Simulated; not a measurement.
# Lu_Zn (+1) in a 72-atom cell of ZnCl2 (I-42d), part 2 of 2

How does the lattice of ZnCl2 (I-42d) respond to Lu_Zn at charge +1, and which states lie at the filling edge? The model is a cell of 72 host atoms with 1 Zn taken out and 1 Lu put in.

Plane-wave PAW DFT, PBEsol; relaxation and single points of a defect supercell at fixed charge in a uniform background.

So far: Starting point; Geometry, PBEsol.

### Step 3. Single point on the relaxed structure

Level of this step: plane-wave PAW DFT, PBEsol; single point of a charged defect supercell on the structure relaxed with PBEsol.

This run also reports how far each state near the gap is spread.

Input file qp1.point/input.yaml:

```yaml
crystal:
  checkpoint: "../qp1.relax.run"
  host: checkpoint
total_charge: 1
basis:
  ecutwfc: 420
  xc_grid: 2
hamiltonian:
  xc: pbesol
kpoints:
  mp_grid: { grid: [1, 1, 1], shift: [0.25, 0.25, 0.25] }
scf:
  occupations: { method: fixed }
  max_iter: 100
output:
  forces: true
  eigenvalues: true
  charged_corrections:
    epsilon: [2.95, 2.95, 3.06]
    static_epsilon: [4.67, 4.67, 6.19]
    defect_position: [0.375, 0.625, 0.5]
  eigenstates: { localisation: true }
  populations: true
  band_densities: [{ bands: [v1, v1] }, { bands: [c1, c1] }]
  write_density: true
  write_potential: true
  volumetric_format: npy
checkpoint:
  read: "../qp1.relax.run"
  write: "../qp1.point.run"
  compress: false
  write_wavefunctions: false
  write_every: 100000
```

On the command line:

```console
$ dft run input.yaml --threads 4 --pin off --max-ram 6594MiB --backend cpu --events-out ev --progress --plain --runs-dir out
```

Numbers of over 12 decimals in the logs are rounded to 6 here.

Output:

```text
[...]
crystal.checkpoint: the structure is that of <dir>, a `relax` run, at its step 5: its result, under pbesol at a charge of 1 e; 72 atoms read, 0 with a starting moment; crystal.structure_sha256 for this input is
Lu: projections on atomic orbitals take those of the free atom [Kr 4d10] 4f14 5s2 5p6 5d1 6s2, of charge +0.00 (hamiltonian.pseudopotentials.projection_atoms); the dataset's partial waves leave at most 5.1e-5 of an orbital's norm unspanned inside its sphere
[...]
Crystal: 72 atoms, lattice volume = 1867.271 Å³
Basis set: ecut = 420 eV, 36509 PW (Γ), exchange–correlation on 180×180×256 points (8 copies of the dense FFT grid, shifted against one another)
Bands: 390, of which v1, the nominal top of the filled ones, is band 318 counted from 1 (317 counted from 0)
Symmetry: 1 space group operations
[...]
k-points: 1
[...]
Stability of the state it starts from, as read at its close in the unpolarized treatment: not read negative (Ritz values of 1 − χ₀K, real part plus size of imaginary part, from 1.0 to 1.1, by its mixing steps under no symmetry)
[...]
SCF iter   1: F=—  HF=-141078.254364 eV  |F-HF|=—  |Δ(HF+E_count)|=         —  Δρ=6.59e-7  dr2=1.41e-8  ethr=7.01e-12  ⟨swp⟩=3.0  Hψ=961  notcnv=0
[...]
SCF iter   2: F=-141078.254364 eV  HF=-141078.254364 eV  |F-HF|=1.02e-8  |Δ(HF+E_count)|=   1.09e-8  Δρ=4.38e-7  dr2=7.51e-9  ethr=2.22e-12  ⟨swp⟩=7.0  Hψ=2269  notcnv=0
SCF 1 converged in 2 iterations: F = -141078.254364 eV  dr2 = 7.51e-9
[...]
SCF converged after 2 iterations
Free energy (F): -141078.254364 eV
[...]
Internal energy: -141078.254364 eV  (E = F + TS)
E sigma→0 (E₀):  -141078.254364 eV
Fermi energy:    1.228021 eV
[...]
--- Forces (eV/Å), atoms counted from 1 ---
  atom   1  Zn     0.00470401     0.01101276    -0.00345917
  atom   2  Zn     0.00130626    -0.00064357    -0.00129487
  [... 8 atoms left out ...]
  atom  11  Cl    -0.00402822    -0.00716478     0.00346560
  [... 13 atoms left out ...]
  atom  25  Lu    -0.00446368    -0.00411315    -0.00324934
  atom  26  Zn     0.01422573    -0.00414856     0.01371405
  atom  27  Cl     0.00729998     0.00428132    -0.00245167
  atom  28  Cl     0.00878546     0.00892254     0.00016875
  [... 1 atom left out ...]
  atom  30  Cl     0.00523594    -0.00809372    -0.00384962
  [... 19 atoms left out ...]
  atom  50  Zn     0.00560162     0.01275411    -0.01125220
  [... 11 atoms left out ...]
  atom  62  Zn    -0.00258901    -0.01495104    -0.00753013
  atom  63  Cl    -0.00622095     0.00566372    -0.00145849
  [... 4 atoms left out ...]
  atom  68  Zn    -0.00872732    -0.00039565     0.01111918
  [... 4 atoms left out ...]
  max |Σ_I F_I| component: 3.98e-6 eV/Å
[...]
F Makov-Payne    = n/a  (the rows are of the electrons' constant alone; dft place-levels tells what screens the charge)
[...]
--- Band table (eV) ---
[...]
--- Löwdin populations: 72 sites ---
  site symbol       q [e]
     0     Zn     10.6373
     1     Zn     10.6366
  [... 8 atoms left out ...]
    10     Cl      7.3306
  [... 13 atoms left out ...]
    24     Lu     24.0715
    25     Zn     10.6384
    26     Cl      7.5631
    27     Cl      7.3303
  [... 1 atom left out ...]
    29     Cl      7.3315
  [... 19 atoms left out ...]
    49     Zn     10.6376
  [... 11 atoms left out ...]
    61     Zn     10.6378
    62     Cl      7.3311
  [... 4 atoms left out ...]
    67     Zn     10.6384
  [... 4 atoms left out ...]
  spilling = 0.007645 (of n_electrons = 636.000000)
--- Band densities, each state counted as filled ---
  window                                       electrons  max residual (eV)  cut levels
  bands: [v1, v1]                               2.000000             1.9e-9           0
  bands: [c1, c1]                               2.000000             1.7e-4           0
```

Wall time 41 s (4 threads of Arm Neoverse V2, shared host); peak memory 3.9 GiB; 2.6 min of CPU time.

States next to the filling edge at the first k-point, on the run's own zero (eigenstates.tsv). The participation number counts the atoms that a state is spread over, of 72; bands count from 0.

```
spin  band  energy (eV)  occupation  participation  largest share on  share
both   312        1.076        2.00           37.1              Cl41   0.06
both   313        1.083        2.00           33.9              Cl23   0.07
both   314        1.100        2.00           35.2              Cl46   0.06
both   315        1.139        2.00           42.2              Cl65   0.05
both   316        1.145        2.00           39.8              Cl60   0.05
both   317        1.228        2.00           43.6              Cl34   0.05
both   318        5.749        0.00           23.8              Lu25   0.17
both   319        5.869        0.00            7.8              Lu25   0.34
both   320        6.074        0.00            8.4              Lu25   0.33
both   321        6.175        0.00           13.2              Lu25   0.25
both   322        6.275        0.00           44.9              Lu25   0.06
```

Under PBEsol at one point at (¼, ¼, ¼), the highest filled state is spread over 44 of 72 atoms, and the lowest empty one, 4.52 eV above it, is spread over 24 of 72 atoms.

Valence electrons by atom (Löwdin), nearest atoms first, with the excess over far atoms of the same element, which can also hold differences between inequivalent host sites (the log counts sites from 0):

```
atom  distance from the centre (Å)  electrons  excess
Lu25                          0.03     24.071       -
Cl11                          2.43      7.331  -0.240
Cl28                          2.44      7.330  -0.241
Cl30                          2.47      7.331  -0.240
Cl63                          2.47      7.331  -0.240
Zn26                          3.96     10.638   0.001
Zn68                          3.98     10.638   0.001
Zn62                          4.00     10.638   0.000
```

Smooth density of the highest filled band in the ab plane at fractional z = 0.500, through the centre, with atoms of Zn and Cl and Lu within 0.45 Å of it.

Values in units of 1e-2 Å⁻³, 13 rows by 16 columns, each cell a mean:
```
0.1 0.1 0.0 0.0 0.0 0.0 0.0 0.0 0.1 0.0 0.0 0.0 0.0 0.0 0.0 0.0
0.0 0.0 0.0 0.0 0.0 0.0 0.0 0.0 0.0 0.0 0.0 0.0 0.1 0.3 0.1 0.0
0.0 0.0 0.0 0.0 0.1 0.0 0.0 0.0 0.0 0.0 0.0 0.0 0.4 0.4 0.1 0.0
0.0 0.0 0.0 0.0 0.0 0.0 0.0 0.0 0.0 0.0 0.0 0.0 0.2 0.3 0.0 0.0
0.2 0.3 0.0 0.0 0.0 0.0 0.0 0.0 0.0 0.0 0.0 0.0 0.0 0.3 0.7 0.0
0.2 0.5 0.1 0.0 0.0 0.0 0.0 0.0 0.0 0.1 0.0 0.0 0.0 0.0 0.3 0.0
0.2 0.2 0.0 0.0 0.0 0.0 0.0 0.0 0.0 0.0 0.0 0.0 0.0 0.0 0.0 0.0
0.0 0.0 0.0 0.0 0.0 0.0 0.0 0.0 0.0 0.0 0.0 0.0 0.0 0.1 0.0 0.0
0.0 0.0 0.0 0.1 0.4 0.2 0.1 0.0 0.0 0.0 0.0 0.1 0.3 0.6 0.2 0.0
0.0 0.0 0.0 0.0 0.4 0.1 0.0 0.0 0.0 0.0 0.0 0.1 0.9 0.7 0.0 0.0
0.1 0.2 0.0 0.0 0.0 0.1 0.1 0.0 0.1 0.1 0.0 0.0 0.0 0.3 0.1 0.0
0.6 2.2 0.3 0.0 0.0 0.3 0.7 0.1 0.3 1.1 0.2 0.0 0.0 0.9 1.9 0.1
1.1 0.5 0.2 0.0 0.0 0.0 0.0 0.1 0.7 0.3 0.1 0.0 0.0 0.0 0.0 0.2
```
Columns run along a (12.7 Å), rows up along b (12.7 Å). Atoms in or near the plane, at fractional coordinates: Zn at (0.37, 0.13), Cl at (0.05, 0.06), Cl at (0.33, 0.32), Lu at (0.38, 0.63), Cl at (0.05, 0.56), Cl at (0.32, 0.83), Zn at (0.87, 0.12), Cl at (0.55, 0.07), Cl at (0.82, 0.31), Zn at (0.88, 0.62), Cl at (0.56, 0.56), Cl at (0.82, 0.81).

Smooth density of the lowest empty band in the ab plane at fractional z = 0.500, through the centre, with atoms of Zn and Cl and Lu within 0.45 Å of it.

Values in units of 1e-2 Å⁻³, 13 rows by 16 columns, each cell a mean:
```
0.0 0.0 0.0 0.0 0.0 0.1 0.1 0.1 0.0 0.0 0.1 0.1 0.1 0.1 0.1 0.1
0.0 0.0 0.0 0.0 0.4 0.6 0.1 0.1 0.0 0.0 0.0 0.0 0.1 0.1 0.0 0.0
0.0 0.0 0.0 0.0 0.1 0.5 0.2 0.0 0.0 0.0 0.0 0.0 0.1 0.4 0.2 0.0
0.0 0.0 0.1 0.2 0.5 0.7 0.1 0.0 0.0 0.0 0.1 0.1 0.1 0.2 0.1 0.1
0.2 0.1 0.1 0.1 0.3 1.4 1.3 0.0 0.1 0.2 0.1 0.1 0.2 0.2 0.1 0.2
0.3 0.1 0.1 0.1 0.0 0.1 0.9 0.8 0.3 0.9 0.3 0.0 0.1 0.3 0.3 0.2
0.0 0.0 0.1 0.1 0.0 0.0 0.2 0.4 0.2 0.2 0.1 0.0 0.0 0.1 0.2 0.1
0.0 0.0 0.0 0.1 0.1 0.1 0.1 0.1 0.1 0.0 0.0 0.0 0.0 0.0 0.1 0.1
0.0 0.0 0.0 0.0 0.0 0.3 0.1 0.0 0.0 0.0 0.0 0.0 0.0 0.2 0.0 0.0
0.0 0.0 0.0 0.1 0.0 0.3 0.1 0.0 0.0 0.0 0.0 0.0 0.1 0.2 0.1 0.0
0.0 0.0 0.1 0.1 0.3 0.3 0.3 0.1 0.0 0.0 0.1 0.1 0.1 0.1 0.1 0.0
0.3 0.1 0.0 0.1 0.2 0.2 0.1 0.1 0.5 0.1 0.1 0.1 0.1 0.1 0.0 0.1
0.1 0.0 0.0 0.0 0.0 0.1 0.3 0.1 0.2 0.1 0.1 0.1 0.0 0.1 0.1 0.1
```
Columns run along a (12.7 Å), rows up along b (12.7 Å). Atoms in or near the plane, at fractional coordinates: Zn at (0.37, 0.13), Cl at (0.05, 0.06), Cl at (0.33, 0.32), Lu at (0.38, 0.63), Cl at (0.05, 0.56), Cl at (0.32, 0.83), Zn at (0.87, 0.12), Cl at (0.55, 0.07), Cl at (0.82, 0.31), Zn at (0.88, 0.62), Cl at (0.56, 0.56), Cl at (0.82, 0.81).

Valence density in the ab plane at fractional z = 0.500, through the centre, with atoms of Zn and Cl and Lu within 0.45 Å of it. It is the smooth field of the valence electrons, not physical close to the nuclei.

Values in e/Å³, 13 rows by 16 columns, each cell a mean:
```
 0  0  0  0  0  0  0  0  0  0  0  0  0  0  0  0
 0  0  0  0  1  1  0  0  0  0  0  0  1  1  0  0
 0  0  0  0  1  1  1  0  0  0  0  0  1  1  1  0
 0  0  0  0  0  1  0  0  0  0  0  0  0  1  0  0
 1  1  0  0  0 10 16  1  1  1  0  0  0  4 11  0
 1  1  0  0  0  2  6  1  1  1  1  0  0  1  4  0
 0  1  0  0  0  0  0  0  0  1  0  0  0  0  0  0
 0  0  0  0  0  0  0  0  0  0  0  0  0  0  0  0
 0  0  0  0  1  1  0  0  0  0  0  0  1  1  0  0
 0  0  0  0  1  1  0  0  0  0  0  0  1  1  1  0
 0  0  0  0  0  2  2  0  0  0  0  0  0  2  1  0
 1  1  0  0  0  5 10  1  1  1  0  0  0  6 11  1
 1  1  0  0  0  0  0  0  1  1  0  0  0  0  0  0
```
Columns run along a (12.7 Å), rows up along b (12.7 Å). Atoms in or near the plane, at fractional coordinates: Zn at (0.37, 0.13), Cl at (0.05, 0.06), Cl at (0.33, 0.32), Lu at (0.38, 0.63), Cl at (0.05, 0.56), Cl at (0.32, 0.83), Zn at (0.87, 0.12), Cl at (0.55, 0.07), Cl at (0.82, 0.31), Zn at (0.88, 0.62), Cl at (0.56, 0.56), Cl at (0.82, 0.81).

### Step 4. Another attempt

The same state is set up once more, with less care.

Input file qp1.try0/input.yaml:

```yaml
crystal:
  lattice:
    - [-5.59994507, 5.59994507, 9.92403999]
    - [5.59994507, -5.59994507, 9.92403999]
    - [8.3999176, 8.3999176, -14.88605998]
  atoms:
    - { symbol: Zn, position: [0.37529732, 0.11928347, 0.16489982] }
    - { symbol: Zn, position: [0.00016589, -0.00088078, -0.00098883] }
[... 8 atom lines left out ...]
    - { symbol: Cl, position: [0.17157786, 0.43864115, 0.32768737] }
    - { symbol: Cl, position: [0.32584708, 0.3213341, 0.51173384] }
[... 9 atom lines left out ...]
    - { symbol: Cl, position: [0.44332721, 0.67248351, 0.32750741] }
[... 2 atom lines left out ...]
    - { symbol: Lu, position: [0.37714324, 0.62674301, 0.50062473] }
    - { symbol: Zn, position: [-0.02314059, 0.4931729, 0.32137729] }
    - { symbol: Cl, position: [0.05388605, 0.5586919, 0.48815098] }
    - { symbol: Cl, position: [0.44682893, 0.67990225, 0.67284761] }
[... 1 atom line left out ...]
    - { symbol: Cl, position: [0.32424526, 0.8325043, 0.51251024] }
[... 19 atom lines left out ...]
    - { symbol: Zn, position: [0.50884145, 0.02783111, 0.68012375] }
[... 11 atom lines left out ...]
    - { symbol: Zn, position: [0.50815866, 0.48872092, 0.32095972] }
    - { symbol: Cl, position: [0.56489668, 0.55500625, 0.48862444] }
[... 4 atom lines left out ...]
    - { symbol: Zn, position: [0.51029221, 0.49441478, 0.67901623] }
[... 3 atom lines left out ...]
    - { symbol: Cl, position: [0.82436494, 0.81054067, 0.83888146] }
  host:
    repeats: [2, 2, 3]
    atoms:
      - { symbol: Zn, position: [0.75, 0.25, 0.5] }
      - { symbol: Zn, position: [0.0, 0.0, 0.0] }
      - { symbol: Cl, position: [0.1032849, 0.125, 0.4782849] }
      - { symbol: Cl, position: [0.875, 0.3532849, 0.9782849] }
      - { symbol: Cl, position: [0.375, 0.8967151, 0.0217151] }
      - { symbol: Cl, position: [0.6467151, 0.625, 0.5217151] }
total_charge: 1
basis:
  ecutwfc: 420
  xc_grid: 2
hamiltonian:
  xc: pbesol
  hubbard: { sites: [{ species: Cl, l: p, u_eff: -5.0 }] }
kpoints:
  mp_grid: { grid: [1, 1, 1], shift: [0.25, 0.25, 0.25] }
scf:
  occupations: { method: fixed }
  max_iter: 50
output:
  forces: true
  eigenvalues: true
  charged_corrections:
    epsilon: [2.95, 2.95, 3.06]
    static_epsilon: [4.67, 4.67, 6.19]
    defect_position: [0.375, 0.625, 0.5]
```

Output:

```text
[...]
Zn: projections on atomic orbitals take those of the free atom [Ar] 3d10 4s2, of charge +0.00 (hamiltonian.pseudopotentials.projection_atoms); the dataset's partial waves leave at most 6.8e-7 of an orbital's norm unspanned inside its sphere
Cl: projections on atomic orbitals take those of the free atom [Ne] 3s2 3p5, of charge +0.00 (hamiltonian.pseudopotentials.projection_atoms); the dataset's partial waves leave at most 2.1e-7 of an orbital's norm unspanned inside its sphere
[...]
Crystal: 72 atoms, lattice volume = 1867.271 Å³
Basis set: ecut = 420 eV, 36509 PW (Γ), exchange–correlation on 180×180×256 points (8 copies of the dense FFT grid, shifted against one another)
Bands: 390, of which v1, the nominal top of the filled ones, is band 318 counted from 1 (317 counted from 0)
Symmetry: 1 space group operations
[...]
k-points: 1
[...]
SCF iter   1: F=—  HF=-141192.608647 eV  |F-HF|=—  |Δ(HF+E_count)|=         —  Δρ=9.12e-2  dr2=2.98e2  ethr=3.10e-3  ⟨swp⟩=5.0  Hψ=1414  notcnv=0  defer=67
[...]
SCF iter  14: F=-141125.765398 eV  HF=-141125.765398 eV  |F-HF|=8.85e-8  |Δ(HF+E_count)|=   3.57e-7  Δρ=1.73e-6  dr2=7.90e-8  ethr=1.57e-11  ⟨swp⟩=20.0  Hψ=3380  notcnv=0
SCF 1 converged in 14 iterations: F = -141125.765398 eV  dr2 = 7.90e-8
[...]
SCF converged after 14 iterations
Free energy (F): -141125.765398 eV
[...]
Internal energy: -141125.765398 eV  (E = F + TS)
E sigma→0 (E₀):  -141125.765398 eV
Fermi energy:    3.150887 eV
[...]
--- Forces (eV/Å), atoms counted from 1 ---
  atom   1  Zn     0.02044141     0.01143269     0.00414978
  atom   2  Zn    -0.00327832    -0.00931481    -0.00151603
  [... 8 atoms left out ...]
  atom  11  Cl    -0.02436814     0.36405732     0.31822415
  [... 13 atoms left out ...]
  atom  25  Lu    -0.00780923    -0.00607494     0.00062738
  atom  26  Zn     0.06514082     0.00648953     0.00857756
  atom  27  Cl    -0.01241612     0.38632740     0.00653347
  atom  28  Cl     0.03011369    -0.36026359     0.31663120
  [... 1 atom left out ...]
  atom  30  Cl    -0.36970930    -0.02625632    -0.31972670
  [... 19 atoms left out ...]
  atom  50  Zn    -0.00496979     0.05432123     0.00308815
  [... 11 atoms left out ...]
  atom  62  Zn     0.01026943    -0.05928835     0.00354122
  atom  63  Cl     0.36993716     0.02584401    -0.31668966
  [... 4 atoms left out ...]
  atom  68  Zn    -0.06056492    -0.01027510     0.00530037
  [... 4 atoms left out ...]
  max |Σ_I F_I| component: 5.91e-6 eV/Å
[...]
--- Band table (eV) ---
[...]
Occupation matrices written to <dir>
```

It took 94 s on 4 threads; peak memory 4.1 GiB.

The run finished. A setting was moved off its sound value on purpose, so it serves as a test and not as the result.

The fault put into the input: an enormous or negative U.

What was changed: hamiltonian.hubbard = {"sites": [{"species": "Cl", "l": "p", "u_eff": -5.0}]}.

### Step 5. A faulty input

The same state is set up once more, with less care.

qp1.try2/input.yaml, as its differences from qp1.try0/input.yaml of step 4:

```diff
@@ -44,3 +44,2 @@
   xc: pbesol
-  hubbard: { sites: [{ species: Cl, l: p, u_eff: -5.0 }] }
 kpoints:
@@ -57 +56,3 @@
     defect_position: [0.375, 0.625, 0.5]
+magnetization:
+  spin_polarized: many
```

Output:

```text
Error: YAML parse error: error: line 107 column 19: invalid boolean (strict mode expects true/false)
   --> <input>:107:19
    |
105 |     defect_position: [0.375, 0.625, 0.5]
106 | magnetization:
107 |   spin_polarized: many
    |                   ^ invalid boolean (strict mode expects true/false)
```

Run time: 0.01 s. Hardware: 4 threads; peak memory 0.17 GiB.

The input was rejected at the start.

The program's message: “Error: YAML parse error: error: line 107 column 19: invalid boolean (strict mode expects true/false)”

The fault put into the input: a value of the wrong type.

What was changed: magnetization.spin_polarized = "many".

From the caveats of place-levels on the PBEsol run of this state at one point at (¼, ¼, ¼), each cut to its opening words:

- charge +1: how wide its charge is, is not read beside other atoms or cores, and a band state would take no correction
- charge +1: its displacements don't fall off away from the defect: farther atoms stand 0.031 Å off the host's places

### Step 6. Summary of results

| Quantity | Value |
| --- | --- |
| charge | +1 |
| total moment | none, the run has no spin polarisation |
| energy gained in the first finished relaxation of this state as set up | 1.56 eV, from the randomly displaced start |
| largest displacement from the ideal sites | 0.27 Å |
| neighbours of Lu25 | Cl 2.45, Cl 2.45, Cl 2.45, Cl 2.45, Zn 3.99, Zn 3.99, Zn 3.99, Zn 3.99 Å |
| correction by place-levels, image charge and alignment (PBEsol) | 0.47 eV |
| move of Lu25 off its site | 0.03 Å |
| highest filled state at the first k-point | spread over 44 of 72 atoms |
| lowest empty state at the first k-point | 4.52 eV above it, spread over 24 of 72 atoms |

In words: At charge +1 the cell relaxes by 1.56 eV from its start (a figure that depends in part on that start) in its first finished relaxation; after the last one (PBEsol) atoms stand up to 0.27 Å from the ideal sites; at the first k-point the highest filled state is spread over 44 of 72 atoms and the lowest empty one lies 4.52 eV above it. place-levels (PBEsol) holds charge +1 at 0 μB, and puts (+1/0) at 3.74 eV above the valence top, with a gap of 4.07 eV. The energy fell by 1.558 eV from the randomly displaced start; against the sites as typed, Zn50 ends farthest off, by 0.27 Å. What this leaves open: one k-point off the zone centre stands for the whole zone; PBEsol makes the gap too small and tends to spread out bound carriers; spin–orbit coupling, which can matter with heavy atoms, is left out.

[Logs are printed without paths, hosts, clocks, repeated set-up lines and the standing remarks that a program may print on its own settings, such as how far it seeks lower states.]

[Hosts, paths, dates, database ids (printed as entryN), source tags and the programs' standing remarks are cut or masked in the printed files.]

[A defect's name tells the site on which it was built; relaxed atoms can leave that site.]

[For some hosts the program warned that the k-mesh of the response run may be too coarse for force constants and the static dielectric constant; such warnings are not shown here.]
